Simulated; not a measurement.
# Al2O3 (R-3c): Au_Al, q = +1, part 2 of 2

Aim: the structure, spin and electronic states of Au_Al in Al2O3 (R-3c) with charge +1. The model is a cell of 80 host atoms with 1 Al taken out and 1 Au put in.

Plane-wave PAW DFT, PBEsol; relaxation and single points of a defect supercell at fixed charge in a uniform background.

So far: Starting point; Geometry, PBEsol.

### 3. Single point

Level of this step: plane-wave PAW DFT, PBEsol; single point of a charged defect supercell on the structure relaxed with PBEsol; PAW set soft_1.

The relaxed structure is kept and the sampling changed to a 2×2×2 shifted mesh. This run also reports how far each state near the gap is spread, and the spin density at the nuclei.

The sampling is now a 2×2×2 shifted mesh.

The input, qp1_M3.point/input.yaml:

```yaml
crystal:
  checkpoint: "../qp1_M3.relax.run"
  host: checkpoint
total_charge: 1
basis:
  ecutwfc: 420
  xc_grid: 2
hamiltonian:
  xc: pbesol
  pseudopotentials: { kind: paw, paw: { folder: soft_1 }, xc_functional: pbe }
kpoints:
  mp_grid: { grid: [2, 2, 2], shift: [0.5, 0.5, 0.5] }
magnetization:
  spin_polarized: true
  initial_magnetization: 3
  spin_locking: { lock_magnetization: hard }
scf:
  occupations: { method: fermi_dirac, width: 0.01 }
  max_iter: 60
output:
  forces: true
  eigenvalues: true
  charged_corrections:
    epsilon: [3.29, 3.29, 3.26]
    static_epsilon: [9.66, 9.66, 11.75]
    defect_position: [0.426023, 0.426023, 0.426023]
  eigenstates: { localisation: true }
  populations: true
  efg: {}
checkpoint:
  read: "../qp1_M3.relax.run"
  write: "../qp1_M3.point.run"
  compress: false
  write_wavefunctions: false
  write_every: 100000
```

Launch:

```bash
$ dft run input.yaml --threads 4 --pin off --max-ram 7536MiB --backend cpu --events-out ev --progress --plain --runs-dir out
```

Numbers of over 12 decimals in the logs are rounded to 6 here.

Log:

```text
[...]
crystal.checkpoint: the structure is that of <dir>, a `relax` run, at its step 9: its result, under pbesol at a charge of 1 e; 80 atoms read, 0 with a starting moment; crystal.structure_sha256 for this input is
Au: output.efg is read without spin–orbit coupling, which moves field gradients at and beside such atoms by some per cent and up to a factor of two; PAW files take it under magnetization.noncollinear and magnetization.spin_orbit
[...]
Crystal: 80 atoms, lattice volume = 684.717 Å³
Basis set: ecut = 420 eV, 13355 PW (Γ), exchange–correlation on 144×144×144 points (8 copies of the dense FFT grid, shifted against one another)
Bands: 281, of which v1, the nominal top of the filled ones, is band 200 counted from 1 (199 counted from 0)
Symmetry: 1 space group operations
[...]
k-points: 4 of 8 (time reversal used)
[...]
Stability of the state it starts from, as read at its close in the collinear treatment: not read negative (Ritz values of 1 − χ₀K, real part plus size of imaginary part, from 1.0 to 1.2, by its mixing steps under no symmetry); [...]
Starting moments: Σ|m| = 3 μB on 80 of 80 sites; this step starts from the density that it was given
[...]
iter 1 solved again at ethr=2.26e-5 eV; its pass at ethr=3.10e-3 eV (dr2=9.03e-2 eV) is discarded
[...]
SCF iter  11: F=-56312.889468 eV  HF=-56312.889468 eV  |F-HF|=2.18e-11  |Δ(HF+E_count)|=   1.86e-9  Δρ=3.38e-7 (↑2.91e-7 ↓3.38e-7)  dr2=1.55e-9  dr2_m=1.66e-10  M=3.000 μB ∫|m|=3.130 μB  ethr=8.53e-12  ⟨swp⟩=2.5  Hψ=3900  notcnv=0
SCF 1 converged in 11 iterations: F = -56312.889468 eV  dr2 = 1.55e-9
[...]
SCF converged after 11 iterations
[...]
Magnetization: 3.0000 μB (201.0000 up, 198.0000 down)
Absolute magnetization: 3.1305 μB (∫|ρ↑−ρ↓|, with the PAW one-centre terms)
[...]
Per-site moments (μB) at R_I (Å): [(-0.00135487, 0.765467), (0.843868, 0.843252), (-6.187469332334348e-7, 0.765161), [... 77 left out ...]
Free energy (F): -56312.889468 eV
[...]
Internal energy: -56312.885872 eV  (E = F + TS)
E sigma→0 (E₀):  -56312.887670 eV
Entropy (-TS):   -0.003596 eV (-0.045 meV/atom)
Fermi energy:    8.672158 (↑ 11.703262, ↓ 7.843371) eV
[...]
--- Forces (eV/Å), atoms counted from 1 ---
  atom   1  Al     0.04713947    -0.00563365    -0.01879618
  atom   2  Au     0.00172003    -0.07322931     0.10616951
  [... 15 atoms left out ...]
  atom  18  O     -0.01667595     0.03959044     0.05768909
  [... 1 atom left out ...]
  atom  20  O      0.01969888     0.07609297     0.10760501
  [... 4 atoms left out ...]
  atom  25  O      0.06156215     0.00070678    -0.03804133
  atom  26  O     -0.13331579    -0.17045223     0.00056146
  [... 6 atoms left out ...]
  atom  33  Al    -0.07654396    -0.08440003     0.09235515
  [... 13 atoms left out ...]
  atom  47  O      0.01085011    -0.01512260    -0.01573221
  [... 1 atom left out ...]
  atom  49  O     -0.06063351     0.05692949    -0.15896053
  [... 3 atoms left out ...]
  atom  53  Al     0.03259942    -0.05839569    -0.01707752
  [... 27 atoms left out ...]
  max |Σ_I F_I| component: 1.10e-5 eV/Å
--- PAW observables at the nuclei: V_zz in 10²¹ V/m², potentials from the cell's mean, atoms counted from 1 ---
  atom   1  Al V_zz =    +1.080733   η = 0.0968   by run symmetry: allowed
            electrostatic potential = -1231.828613 V   contact ρ = 10081.663551 e/Å³   contact ρ_s (e/Å³): all electrons -0.067987, valence -0.068883
  atom   2  Au V_zz =   +15.915283   η = 0.1869   by run symmetry: allowed
[...]
atom  18  O  V_zz =    +5.023223   η = 0.9180   by run symmetry: allowed
[...]
atom  20  O  V_zz =    +6.454440   η = 0.3900   by run symmetry: allowed
[...]
atom  25  O  V_zz =    -4.522309   η = 0.9901   by run symmetry: allowed
[...]
atom  26  O  V_zz =    +6.444289   η = 0.6246   by run symmetry: allowed
[...]
atom  33  Al V_zz =    -0.585360   η = 0.6049   by run symmetry: allowed
[...]
atom  47  O  V_zz =    +5.220872   η = 0.9038   by run symmetry: allowed
[...]
atom  49  O  V_zz =    +6.131262   η = 0.5246   by run symmetry: allowed
[...]
atom  53  Al V_zz =    -0.613974   η = 0.3299   by run symmetry: allowed
[...]
F Makov-Payne    = n/a  (the rows are of the electrons' constant alone; dft place-levels tells what screens the charge)
[...]
--- Band table (eV; the first three rows and the last of 8) ---
[...]
[... further k-points left out ...]
--- Löwdin populations: 80 sites ---
  site symbol       q [e]    m [muB]
     0     Al      1.7763    -0.0080
     1     Au     17.5255     0.8939
  [... 15 atoms left out ...]
    17      O      6.7159     0.2353
  [... 1 atom left out ...]
    19      O      6.7064     0.2809
  [... 4 atoms left out ...]
    24      O      6.7275     0.2128
    25      O      6.7204     0.2515
  [... 6 atoms left out ...]
    32     Al      1.7648    -0.0069
  [... 13 atoms left out ...]
    46      O      6.7138     0.2395
  [... 1 atom left out ...]
    48      O      6.7236     0.2459
  [... 3 atoms left out ...]
    52     Al      1.7667    -0.0073
  [... 27 atoms left out ...]
  spilling = 0.007657 (of n_electrons = 399.000000)
```

Elapsed: 2.8 min, on 4 threads of Arm Neoverse V1, shared host; peak memory 4.1 GiB; 11 min of CPU time.

Under PBEsol at a 2×2×2 shifted mesh the largest force component on this structure is 0.17 eV/Å, so it isn't at rest in these settings.

States next to the filling edge at the first k-point, on the run's own zero (eigenstates.tsv). The participation number counts the atoms that a state is spread over, of 80; bands count from 0.

```tsv
spin	band	energy (eV)	occupation	participation	largest share on	share
down	192	7.616	1.00	40.3	O56	0.05
down	193	7.643	1.00	35.2	O35	0.06
down	194	7.716	1.00	32.5	Au2	0.07
down	195	7.730	1.00	26.8	Au2	0.11
down	196	7.801	0.99	19.2	Au2	0.16
down	197	7.830	0.79	46.6	O18	0.04
down	198	7.860	0.16	35.5	Au2	0.07
down	199	10.251	0.00	4.5	Au2	0.41
down	200	10.279	0.00	4.5	Au2	0.41
down	201	14.052	0.00	51.6	Au2	0.08
down	202	15.357	0.00	23.9	Au2	0.16
up	195	7.605	1.00	39.1	O19	0.05
up	196	7.620	1.00	42.0	O79	0.05
up	197	7.759	1.00	49.2	O46	0.03
up	198	7.772	1.00	48.8	O30	0.03
up	199	9.447	1.00	5.1	Au2	0.37
up	200	9.484	1.00	5.1	Au2	0.37
up	201	13.915	0.00	33.6	Au2	0.12
up	202	15.149	0.00	21.9	Au2	0.17
up	203	15.921	0.00	61.9	Au2	0.06
up	204	16.738	0.00	63.1	Al1	0.03
up	205	16.875	0.00	58.5	O29	0.04
```

Valence electrons by atom (Löwdin), nearest atoms first, with the excess over far atoms of the same element, which can also hold differences between inequivalent host sites (the log counts sites from 0):

```tsv
atom	distance from the centre (Å)	electrons	excess
Au2	0.11	17.525	-
O20	2.08	6.706	-0.058
O49	2.09	6.724	-0.041
O26	2.10	6.720	-0.044
O25	2.12	6.728	-0.037
O18	2.12	6.716	-0.049
O47	2.12	6.714	-0.051
Al1	2.68	1.776	0.040
```

The largest moments in the atoms' spheres: Au2 0.84, O20 0.22, O26 0.20, O47 0.20, O18 0.20, O49 0.19 μB.

Contact couplings A = (2/3) μ0 ge μB gN μN ρs / (2S h), for each element's most abundant magnetic isotope:

```tsv
atom	isotope	distance from the centre (Å)	contact spin density (e/Å³)	A (MHz)
Au2	197Au	0.11	-16.1	-61.7
O25	17O	2.12	0.641	-19.2
O47	17O	2.12	0.630	-18.9
O18	17O	2.12	0.626	-18.8
O49	17O	2.09	0.574	-17.2
O26	17O	2.10	0.558	-16.7
O20	17O	2.08	0.553	-16.6
Al1	27Al	2.68	-0.0680	-3.9
Al53	27Al	2.85	-0.0605	-3.5
Al33	27Al	2.85	-0.0578	-3.3
```

From the caveats of place-levels on the PBEsol run of this state at a 2×2×2 shifted mesh, each cut to its opening words:

- charge +1 (3 μB): it parts from the run at its places by a charge that spreads by about 2.3 Å along one vector (1.4 Å or more is wide), by its potential at epsilon [3.29, 3.29, [...]
- charge +1 (3 μB): its displacements don't fall off away from the defect: farther atoms stand 0.01 Å off the host's places
- charge +1 (3 μB): its moments are held at its close (magnetization.spin_locking), by a field of 0.820 eV a Bohr magneton, and its energy and levels are of the state that this [...]

### 4. Outcome

| Item | Value |
| --- | --- |
| charge | +1 |
| total moment | 3.00 μB, locked in the input |
| energy over the lowest state of this charge, uncorrected | 2.01 eV |
| energy gained in the first finished relaxation of this state as set up | 5.86 eV, from the randomly displaced start |
| largest displacement from the ideal sites | 0.24 Å |
| neighbours of Au2 | O 2.04, O 2.04, O 2.05, O 2.20, O 2.20, O 2.20 Å |
| correction by place-levels, image charge and alignment (PBEsol) | 0.54 eV |
| move of Au2 off its site | 0.11 Å |
| states at the filling edge | filled in part |
| largest moment in an atom's sphere | 0.84 μB on Au2 |

At charge +1 the cell relaxes by 5.86 eV from its start (a figure that depends in part on that start) in its first finished relaxation; after the last one (PBEsol) atoms stand up to 0.24 Å from the ideal sites. place-levels (PBEsol) holds charge +1 at 1 μB (lowest) and 3 μB (1.96 eV over the lowest), and puts (+1/0) at 1.80 eV above the valence top, with a gap of 6.04 eV. Another run of this charge, with another spin or start, lies 2.01 eV lower under PBEsol at a 2×2×2 shifted mesh, so this is not the ground state. The energy fell by 5.863 eV from the randomly displaced start; against the sites as typed, O26 ends farthest off, by 0.24 Å. Under PBEsol at a 2×2×2 shifted mesh, some levels at the filling edge are filled in part, under a smearing of 0.01 eV. What this leaves open: PBEsol makes the gap too small and tends to spread out bound carriers; spin–orbit coupling, which can matter with heavy atoms, is left out; force components of up to 0.17 eV/Å remain in a run at the final settings.

[Logs are printed without paths, hosts, clocks, repeated set-up lines and the standing remarks that a program may print on its own settings, such as how far it seeks lower states.]

[Hosts, paths, dates, database ids (printed as entryN), source tags and the programs' standing remarks are cut or masked in the printed files.]

[A defect's name tells the site on which it was built; relaxed atoms can leave that site.]

[For some hosts the program warned that the k-mesh of the response run may be too coarse for force constants and the static dielectric constant; such warnings are not shown here.]
